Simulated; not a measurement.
## EuAs2Rh2: which magnetic order is lowest

Wanted: the moments of EuAs2Rh2 and the energy of each order that was tried.

Method: PBEsol with U = 6 eV on Eu f; plane-wave spin-polarised DFT, collinear, default PAW files, self-consistent single point.

## 1. The structure

Symmetry: I4/mmm, No. 139, tetragonal system. Conventional cell: a = 4.017 Å, b = 4.017 Å, c = 11.927 Å, α = 90.00°, β = 90.00°, γ = 90.00°. Eu has 8 As at 3.25 Å and 8 Rh at 3.60 Å nearest. As has 4 Rh at 2.45 Å and 1 As at 3.16 Å and 4 Eu at 3.25 Å nearest. Nearest to Rh lie 4 As at 2.45 Å and 4 Rh at 2.84 Å and 4 Eu at 3.60 Å. Farther neighbours are not listed.

As a file:

```cif
data_structure
_symmetry_space_group_name_H-M 'P 1'
_symmetry_Int_Tables_number 1
_cell_length_a 6.6056
_cell_length_b 6.6056
_cell_length_c 6.6056
_cell_angle_alpha 144.592
_cell_angle_beta 144.592
_cell_angle_gamma 50.942
_cell_volume 96.25
loop_
_atom_site_label
_atom_site_type_symbol
_atom_site_fract_x
_atom_site_fract_y
_atom_site_fract_z
_atom_site_occupancy
Eu1 Eu 0.00000 0.00000 0.00000 1
As2 As 0.63255 0.63255 0.00000 1
As3 As 0.36745 0.36745 0.00000 1
Rh4 Rh 0.75000 0.25000 0.50000 1
Rh5 Rh 0.25000 0.75000 0.50000 1
```

## 2. Start 1: ferro +

A self-consistent run from these starting moments shows which magnetic state they lead to.

All moments start parallel, the simplest order.

input.yaml

```yaml
crystal:
  lattice:
    - [-2.00873726, 2.00873726, 5.9635381]
    - [2.00873726, -2.00873726, 5.9635381]
    - [2.00873726, 2.00873726, -5.9635381]
  atoms:
    - { symbol: Eu, position: [0.0, 0.0, 0.0], spin: 7.0 }
    - { symbol: As, position: [0.63255197, 0.63255197, 0.0] }
    - { symbol: As, position: [0.36744803, 0.36744803, 0.0] }
    - { symbol: Rh, position: [0.75, 0.25, 0.5] }
    - { symbol: Rh, position: [0.25, 0.75, 0.5] }
magnetization:
  spin_polarized: true
kpoints:
  mp_grid: { grid: [14, 14, 14] }
hamiltonian:
  xc: pbesol
  hubbard:
    sites: [{ species: Eu, l: f, u_eff: 6.0 }]
    projectors: ortho-atomic
scf:
  occupations: { method: fermi_dirac, width: 0.1 }
  lower_state_search: "off"
checkpoint:
  write: ground.run
  compress: false
  write_wavefunctions: false
  write_every: 100000
output:
  write_density: true
  write_potential: true
  elf: true
  volumetric_format: npy
```

Started as:

```sh
$ dft run input.yaml --threads 4 --pin off --max-ram 8192MiB --backend cpu --events-out ev --progress --plain --runs-dir out
```

Numbers of over 12 decimals in the logs are rounded to 6 here.

Output:

```text
Engine: dft, aarch64-unknown-linux-gnu
Pseudopotentials: kind: paw
Pseudopotential: Eu, paw, valence charge 17, recommended cutoff 420 eV (normal), Eu.paw
Pseudopotential: As, paw, valence charge 15, recommended cutoff 420 eV (normal), As.paw
Pseudopotential: Rh, paw, valence charge 17, recommended cutoff 420 eV (normal), Rh.paw
Functional definition: PBEsol
  exchange = pbesol_x
  correlation = pbesol_c
Crystal: 5 atoms, lattice volume = 96.252 Å³
Basis set: ecut = 420 eV, 1871 PW (Γ)
Bands: 53, of which v1, the nominal top of the filled ones, is band 41 counted from 1 (40 counted from 0)
Symmetry: 16 space group operations
Space group: I4/mmm (ITA 139), of the structure as read, at distance tolerance 4.6e-5 Å
Magnetic group: BNS 139.531 (UNI 1191), of the structure as read, at distance tolerance 4.6e-5 Å
k-points: 244 of 2744
Non-local potential: Eu, projectors of the file, l = 0: 3, l = 1: 2, l = 2: 2, l = 3: 3
Non-local potential: As, projectors of the file, l = 0: 2, l = 1: 2, l = 2: 3, l = 3: 1
Non-local potential: Rh, projectors of the file, l = 0: 3, l = 1: 2, l = 2: 2, l = 3: 1
PAW form: soft (Blöchl's): semilocal exchange-correlation on the pseudo side does not see the compensation charge
PAW frozen core: Eu, regenerated for the run's functional, and the local potential with it (the file was generated under x = pbe(κ = 0.804, μ = 0.219515), c = pbe(β = 0.066725))
PAW frozen core: As, regenerated for the run's functional, and the local potential with it (the file was generated under x = pbe(κ = 0.804, μ = 0.219515), c = pbe(β = 0.066725))
PAW frozen core: Rh, regenerated for the run's functional, and the local potential with it (the file was generated under x = pbe(κ = 0.804, μ = 0.219515), c = pbe(β = 0.066725))
PAW one-centre angular grid: Eu, 590 points (default); XC on 64 Gauss nodes
PAW one-centre angular grid: As, 590 points (default); XC on 64 Gauss nodes
PAW one-centre angular grid: Rh, 590 points (default); XC on 64 Gauss nodes
Initial density: superposition of atomic densities (chi_scale 0.1, normalization cell)
Starting moments: Σ|m| = 7 μB on 1 of 5 sites
Initial wavefunctions: pseudopotential atomic-orbital guess
Functional: x = pbesol(κ = 0.804, μ = 0.123457), c = pbesol(β = 0.046)
SCF iter   1: F=—  HF=-30971.243019 eV  |F-HF|=—  |Δ(HF+E_count)|=         —  Δρ=2.14e-1 (↑2.14e-1 ↓1.62e-1)  dr2=1.05e1  dr2_m=2.97e1  M=7.605 μB ∫|m|=7.691 μB  β_m=1.00  ethr=3.10e-3  ⟨swp⟩=6.2  Hψ=86875  notcnv=0  defer=34
preconditioner: auto → Kerker (q_TF=auto, 2.651 Å⁻¹)  [metal: Δε(μ)=0.001 eV  Ē_g=9.880 eV  σ=0.100 eV  W_gap=0.00  n_scr=32 (ndim 8)  ℏωp=24.8 eV  f_vac=0.000  D(μ)=2.64/eV (n_scr^D=24)]
spin=Collinear: Kerker preconditioning applied to the charge; magnetization (m = ρ↑ − ρ↓) channel mixes plain (no charge-response kernel on spin).
SCF iter   2: F=—  HF=-30963.560547 eV  |F-HF|=—  |Δ(HF+E_count)|=    7.68e0  Δρ=4.17e-2 (↑4.17e-2 ↓2.22e-2)  dr2=1.58e0  dr2_m=5.73e-1  M=7.308 μB ∫|m|=7.408 μB  β_m=1.00  ethr=3.10e-3  ⟨swp⟩=3.0  Hψ=60199  notcnv=0  defer=2042
SCF iter   3: F=—  HF=-30966.264584 eV  |F-HF|=—  |Δ(HF+E_count)|=    2.70e0  Δρ=1.32e-2 (↑1.32e-2 ↓7.67e-3)  dr2=3.34e-1  dr2_m=1.99e-2  M=7.199 μB ∫|m|=7.284 μB  β_m=1.00  ethr=1.95e-3  ⟨swp⟩=3.5  Hψ=47623  notcnv=0  defer=2122
SCF iter   4: F=—  HF=-30968.754334 eV  |F-HF|=—  |Δ(HF+E_count)|=    2.49e0  Δρ=6.90e-3 (↑6.90e-3 ↓5.24e-3)  dr2=1.39e-1  dr2_m=4.39e-3  M=7.173 μB ∫|m|=7.249 μB  β_m=1.00  ethr=4.12e-4  ⟨swp⟩=2.4  Hψ=49482  notcnv=0  defer=2018
SCF iter   5: F=—  HF=-30970.543557 eV  |F-HF|=—  |Δ(HF+E_count)|=    1.79e0  Δρ=5.93e-3 (↑5.93e-3 ↓2.28e-3)  dr2=2.36e-2  dr2_m=1.15e-2  M=7.151 μB ∫|m|=7.222 μB  β_m=0.30  ethr=1.72e-4  ⟨swp⟩=2.6  Hψ=48465  notcnv=0  defer=2012
SCF iter   6: F=—  HF=-30971.206392 eV  |F-HF|=—  |Δ(HF+E_count)|=   6.63e-1  Δρ=2.89e-3 (↑2.00e-3 ↓2.89e-3)  dr2=9.97e-3  dr2_m=3.88e-3  M=7.161 μB ∫|m|=7.229 μB  β_m=1.00  ethr=2.91e-5  ⟨swp⟩=2.3  Hψ=47211  notcnv=0  defer=2004
SCF iter   7: F=—  HF=-30971.568826 eV  |F-HF|=—  |Δ(HF+E_count)|=   3.62e-1  Δρ=2.23e-3 (↑2.23e-3 ↓8.88e-4)  dr2=3.47e-3  dr2_m=1.87e-3  M=7.160 μB ∫|m|=7.227 μB  β_m=0.30  ethr=1.23e-5  ⟨swp⟩=2.4  Hψ=44653  notcnv=0  defer=2004
SCF iter   8: F=—  HF=-30971.701304 eV  |F-HF|=—  |Δ(HF+E_count)|=   1.32e-1  Δρ=1.19e-3 (↑1.19e-3 ↓1.06e-3)  dr2=4.47e-4  dr2_m=1.00e-3  M=7.163 μB ∫|m|=7.230 μB  β_m=0.30  ethr=4.29e-6  ⟨swp⟩=2.1  Hψ=40658  notcnv=0  defer=2016
SCF iter   9: F=—  HF=-30971.762045 eV  |F-HF|=—  |Δ(HF+E_count)|=   6.07e-2  Δρ=1.21e-3 (↑1.21e-3 ↓9.98e-4)  dr2=2.67e-4  dr2_m=1.05e-3  M=7.164 μB ∫|m|=7.230 μB  β_m=1.00  ethr=5.52e-7  ⟨swp⟩=2.4  Hψ=47483  notcnv=0  defer=2019
SCF iter  10: F=—  HF=-30971.795536 eV  |F-HF|=—  |Δ(HF+E_count)|=   3.35e-2  Δρ=3.83e-4 (↑3.83e-4 ↓2.86e-4)  dr2=2.52e-4  dr2_m=2.33e-5  M=7.171 μB ∫|m|=7.237 μB  β_m=0.30  ethr=3.29e-7  ⟨swp⟩=2.5  Hψ=43022  notcnv=0  defer=2017
Mixer restart at iter 10: flushing history
spin-set hold released at iteration 10 (settled: charge residual and site-moment steps within their bounds): the magnetisation degrees of freedom join the quasi-Newton model from the next iteration; the mixer history was flushed
SCF iter  11: F=—  HF=-30971.808851 eV  |F-HF|=—  |Δ(HF+E_count)|=   1.33e-2  Δρ=3.27e-4 (↑2.10e-4 ↓3.27e-4)  dr2=1.49e-4  dr2_m=2.24e-5  M=7.171 μB ∫|m|=7.237 μB  β_m=0.64  ethr=3.11e-7  ⟨swp⟩=2.1  Hψ=37607  notcnv=0  defer=2020
SCF iter  12: F=—  HF=-30971.822263 eV  |F-HF|=—  |Δ(HF+E_count)|=   1.34e-2  Δρ=2.76e-4 (↑2.76e-4 ↓1.81e-4)  dr2=9.45e-6  dr2_m=4.49e-5  M=7.172 μB ∫|m|=7.237 μB  β_m=0.82  ethr=1.84e-7  ⟨swp⟩=3.0  Hψ=46474  notcnv=0  defer=2020
SCF iter  13: F=—  HF=-30971.822371 eV  |F-HF|=—  |Δ(HF+E_count)|=   1.08e-4  Δρ=4.96e-5 (↑4.37e-5 ↓4.96e-5)  dr2=8.36e-6  dr2_m=4.63e-7  M=7.172 μB ∫|m|=7.238 μB  β_m=0.80  ethr=1.17e-8  ⟨swp⟩=2.2  Hψ=43608  notcnv=0  defer=2020
SCF iter  14: F=—  HF=-30971.822370 eV  |F-HF|=—  |Δ(HF+E_count)|=   1.02e-6  Δρ=7.41e-5 (↑7.41e-5 ↓1.41e-5)  dr2=3.97e-6  dr2_m=1.33e-6  M=7.172 μB ∫|m|=7.237 μB  β_m=0.72  ethr=1.03e-8  ⟨swp⟩=2.0  Hψ=40107  notcnv=0  defer=2020
SCF iter  15: F=—  HF=-30971.822368 eV  |F-HF|=—  |Δ(HF+E_count)|=   1.28e-6  Δρ=2.08e-5 (↑2.08e-5 ↓1.46e-5)  dr2=9.35e-7  dr2_m=9.76e-8  M=7.173 μB ∫|m|=7.238 μB  β_m=0.67  ethr=4.90e-9  ⟨swp⟩=2.0  Hψ=34183  notcnv=0  defer=2020
SCF iter  16: F=-30971.822368 eV  HF=-30971.822368 eV  |F-HF|=5.41e-8  |Δ(HF+E_count)|=   1.97e-7  Δρ=5.54e-6 (↑5.54e-6 ↓3.20e-6)  dr2=5.60e-8  dr2_m=7.96e-9  M=7.173 μB ∫|m|=7.238 μB  ethr=1.23e-10  ⟨swp⟩=10.4  Hψ=113049  notcnv=0
SCF 1 converged in 16 iterations: F = -30971.822368 eV  dr2 = 5.60e-8
  greatest PAW one-centre occupation: 1.000 electrons in one spin orbital (limit 2), on the Eu atom at site 0 (counted from 0), in its partial waves of l = 0
SCF converged after 16 iterations
Magnetization: 7.1726 μB (44.0863 up, 36.9137 down)
Absolute magnetization: 7.2361 μB (∫|ρ↑−ρ↓|, with the PAW one-centre terms)
Spin contamination: 0.1021 ħ² per cell (⟨S²⟩ above its minimum at these occupations)
Per-site moments (μB) at R_I (Å): [(6.942506, 1.341068), (-0.00772382, 1.010187), (-0.00772382, 1.010187), (0.016990, 1.010187), (0.016990, 1.010187)]
Free energy (F): -30971.822368 eV
Harris-Foulkes:  -30971.822368 eV  (|F-HF|=5.41e-8)
Internal energy: -30971.720338 eV  (E = F + TS)
E sigma→0 (E₀):  -30971.771353 eV
Entropy (-TS):   -0.102030 eV (-20.406 meV/atom)
Fermi energy:    15.425144 eV
--- Per-component energies (eV) ---
  E_band       = -685.822939
  E_kinetic    = 1710.238503
  E_local      = -9474.611992  (includes V_loc(G=0)·N_el)
  E_nonlocal   = -135.562741
  E_hartree    = 4235.077379
  E_xc         = -775.657474
  E_vxc        = -918.463656  (∫ρ·V_xc dr)
  E_hubbard    = 0.203377  (on-site DFT+U / exact-exchange correction)
  E_vhub       = -20.450322  (the Hubbard potential's part of the band-sum identity)
  E_paw        = -16929.255960  (= ΣΔE_a)
  E_vpaw       = -317.137694  (= ΣTr[D̂ρ^β])
  E_aug_tail   = 0.001698  (compensation charges beyond the density's cutoff)
  E_ewald      = -9605.225216
  E_core_change = 3.072088  (= ΣΔE_core)
  E_smearing   = -0.102030  (= −TS)
  E_closure    = -0.000000  (closes the sum)
  Σ components = -30971.822368   (vs F -30971.822368, Δ=0.00e0)
--- Band table (eV; the first three rows and the last of 488) ---
  k-point 0 ↑: bands = [... 37 lower, 13.4636, 13.4636, 13.7242, 14.2418, 14.4499, 14.4499, 15.3938, 15.4013, ... 8 higher]
  k-point 1 ↑: bands = [... 37 lower, 13.4551, 13.4757, 13.6742, 14.1418, 14.2586, 14.3398, 15.3133, 15.4765, ... 8 higher]
  k-point 2 ↑: bands = [... 37 lower, 13.4629, 13.5515, 13.5765, 13.8423, 13.8926, 14.0878, 15.1495, 15.6112, ... 8 higher]
  k-point 243 ↓: bands = [... 37 lower, 15.4262, 17.0031, 17.8160, 17.8160, 18.7441, 19.9970, 20.1847, 20.5566, ... 8 higher]
Occupation matrices written to <dir>
```

Elapsed: 60 s, on 4 threads of Arm Neoverse V2, shared host; peak memory 2 GiB; 3.8 min of CPU time.

Site moment by atom:

```
atom  site moment (μB)
 Eu1              6.94
 As2             -0.01
 As3             -0.01
 Rh4              0.02
 Rh5              0.02
```

The run ends ferromagnetic, with moments up to 6.94 μB.

Spin density in the ac plane of the conventional cell at fractional y = 0.000, with atoms of Eu and As and Rh within 0.2 Å of it.

Values in e/Å³, 24 rows by 14 columns, each cell a mean:
```
 9  4  1  0  0  0  0  0  0  0  0  0  2  6
 1  0  0  0  0  0  0  0  0  0  0  0  0  0
 0  0  0  0  0  0  0  0  0  0  0  0  0  0
 0  0  0  0  0  0  0  0  0  0  0  0  0  0
 0  0  0  0  0  0  0  0  0  0  0  0  0  0
 0  0  0  0  0  0  0  0  0  0  0  0  0  0
 0  0  0  0  0  0  0  0  0  0  0  0  0  0
 0  0  0  0  0  0  0  0  0  0  0  0  0  0
 0  0  0  0  0  0  0  0  0  0  0  0  0  0
 0  0  0  0  0  0  0  0  0  0  0  0  0  0
 0  0  0  0  0  0  0  0  0  0  0  0  0  0
 0  0  0  0  0  0  0  0  0  0  0  0  0  0
 0  0  0  0  0  0  0  0  0  0  0  0  0  0
 0  0  0  0  0  0  0  0  0  0  0  0  0  0
 0  0  0  0  0  0  0  0  0  0  0  0  0  0
 0  0  0  0  0  0  0  0  0  0  0  0  0  0
 0  0  0  0  0  0  0  0  0  0  0  0  0  0
 0  0  0  0  0  0  0  0  0  0  0  0  0  0
 0  0  0  0  0  0  0  0  0  0  0  0  0  0
 0  0  0  0  0  0  0  0  0  0  0  0  0  0
 0  0  0  0  0  0  0  0  0  0  0  0  0  0
 0  0  0  0  0  0  0  0  0  0  0  0  0  0
 2  1  0  0  0  0  0  0  0  0  0  0  0  1
13  7  2  0  0  0  0  0  0  0  0  0  3 10
```
Columns run along a (4.0 Å), rows up along c (11.9 Å), edges of the conventional cell, whose origin can differ from the input's. Atoms in or near the plane, at fractional coordinates: Eu at (0.00, 0.00), As at (0.00, 0.63), As at (0.00, 0.37), Rh at (0.50, 0.75), Rh at (0.50, 0.25).

Valence density in the ac plane of the conventional cell at fractional y = 0.000, with atoms of Eu and As and Rh within 0.2 Å of it. It is the smooth field of the valence electrons, not physical close to the nuclei.

Ten steps, logarithmic in the rise over the least value, from '_' (0 e/Å³) to '@' (27 e/Å³), each cell a mean:
```
##**++--..__________..==**##
==--::..______________..--==
____________________________
__________..........________
______..::==++++++--..______
____..::==**%%%%##**--..____
......::==**######++--......
**++--::::--====--::::::--++
@@%%++::..............--**@@
%%**--::..__________..::++##
::::....______________....::
____________________________
....____________________....
==--::..______________..::--
@@##==::..__________..--**%%
@@##==::............::--**%%
==--::::::==++++++--::::::--
......::==**%%%%##**--......
______..==**######++::..____
________..--====--::..______
____________......__________
....____________________....
++++--..____________..::==++
%%##++--..__________::==**##
```
Columns run along a (4.0 Å), rows up along c (11.9 Å), edges of the conventional cell, whose origin can differ from the input's. Atoms in or near the plane, at fractional coordinates: Eu at (0.00, 0.00), As at (0.00, 0.63), As at (0.00, 0.37), Rh at (0.50, 0.75), Rh at (0.50, 0.25).

ELF in the ac plane of the conventional cell at fractional y = 0.000, with atoms of Eu and As and Rh within 0.2 Å of it. It is the smooth field of the valence electrons, not physical close to the nuclei.

Ten even steps from '_' (0.06) to '@' (0.77), each cell a mean:
```
==%%@@##::__________==%%@@**
%%%%**::____....____..==##%%
....____..::::::::..______..
______..::::::::::::::..____
......::--++**##**==::......
::::::::++%%@@@@@@##--::::::
++++==--++##@@@@%%**----==++
==++**++====++++======****==
::::**##**==::::--==**##==::
==++##%%##==::::--++##%%##++
%%%%%%##++::......--**##%%%%
======--..________..::--====
****++==::..______..--==++**
##%%%%%%**--::..::==##%%%%%%
--==##%%**==--::--++##%%**--
::--**##++----::--==**##++::
++++**====++**##**====++**++
====----++%%@@@@@@##==--====
....::::++%%@@@@@@##--::::..
__....::::--++++==--::....__
______..::::::::::::..______
==--..____..::::....____::--
@@@@%%==______..____::**%%@@
..**@@%%::__________++@@@@==
```
Columns run along a (4.0 Å), rows up along c (11.9 Å), edges of the conventional cell, whose origin can differ from the input's. Atoms in or near the plane, at fractional coordinates: Eu at (0.00, 0.00), As at (0.00, 0.63), As at (0.00, 0.37), Rh at (0.50, 0.75), Rh at (0.50, 0.25).

(Part 1 of 2 ends here.)

[Logs and program files are shortened in this print: banners, set-up blocks, solver, clock and traceback lines can be left out without a mark of their own.]

[Logs are printed without paths, hosts, clocks, repeated set-up lines and the standing remarks that a program may print on its own settings, such as how far it seeks lower states.]

[Hosts, paths, dates, database ids (printed as entryN), source tags and the programs' standing remarks are cut or masked in the printed files.]

[Where a cell is said to come from a database of computed structures, the database is the Materials Project.]
